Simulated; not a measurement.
## GaSb (F-43m): energy less the reference against strain, fitted and tested on a withheld row

The database entry behind the starting cell differs from later determinations by our own check (about 0.4 % long), so it need not match the best structure at ambient conditions.

System: GaSb (F-43m), 1 Ga and 1 Sb in the cell. From the study “GaSb (F-43m): modes against biaxial strain in the (001) plane”.

Method: DFT PBEsol, scalar-relativistic, plane waves, PAW; PAW set soft_1. Settings shared by all rows: cutoff 420 eV, 12×12×12 k-mesh, Gaussian occupations. Spin-orbit coupling is left out, which can matter for the heavy elements here. The PAW files were made for PBE; the program adapts parts of them to the functional of the run, but their partial waves stay those of PBE, an approximation that was not tested in this session. Only the zone centre was solved, so an instability at another wavevector cannot show here. The k mesh is shifted off Γ, so the gap on the mesh misses a band edge that lies there. The shift also lowers the symmetry that the program can use, which splits degenerate modes slightly; labels are left out.

Stress is positive in compression; energies are extrapolated to zero smearing, and E0 is that at rest; the edges not held and the atoms are relaxed in each cell; all runs use 12×12×12 k points and Gaussian smearing of 0.015 eV.

Results; the value marked ? is withheld:

| strain (%) | energy less the reference (meV/atom) |
| --- | --- |
| -4 | ? |
| -3 | 14.58 |
| -2 | 6.33 |
| -1 | 1.54 |
| 0 | 0.00 |
| 1 | 1.47 |
| 2 | 5.72 |
| 3 | 12.54 |
| 4 | 21.72 |

What energy less the reference should the row at strain = -4 % hold? Fit a suitable law to the other rows.

**Law.** Counted from rest, the energy starts with the square of the strain, and a cubic term holds the first anharmonic part. In symbols, E = c2 x² + c3 x³, x in %, with energy less the reference in meV/atom.

**Fit.** Least squares on 7 rows gives c2 = 1.5072 and c3 = -0.037521.

| strain (%) | computed | fit | computed − fit |
| --- | --- | --- | --- |
| -3 | 14.58 | 14.578 | 0.002 |
| -2 | 6.33 | 6.329 | 0.001 |
| -1 | 1.54 | 1.545 | -0.005 |
| 1 | 1.47 | 1.470 | 0.000 |
| 2 | 5.72 | 5.729 | -0.009 |
| 3 | 12.54 | 12.552 | -0.012 |
| 4 | 21.72 | 21.714 | 0.006 |

The cubic term is negative, so stretching costs less than compression of the same size.

**Prediction.** At strain = -4 % the law predicts 26.517 meV/atom. The computed value is 26.56 meV/atom, 0.043 above the prediction. The row lies beyond the fitted rows, so this is an extrapolation. The miss is 6.9 times the rms residual of the fit, 0.006.

Wall times in the study that this comes from, which may hold more runs than are used here (PBEsol, GaSb, 2 atoms, k-mesh 12×12×12, cutoff 420 eV), all on 4 threads of Intel Xeon Platinum 8581C at 2.10GHz (Emerald Rapids), shared host:

| run | runs | wall time |
| --- | --- | --- |
| cell relaxation | 10 | 5.8 to 30 s each |
| DFPT phonons | 9 | 23 to 67 s each |

[Hosts, paths, dates, database ids (printed as entryN), source tags and the programs' standing remarks are cut or masked in the printed files.]
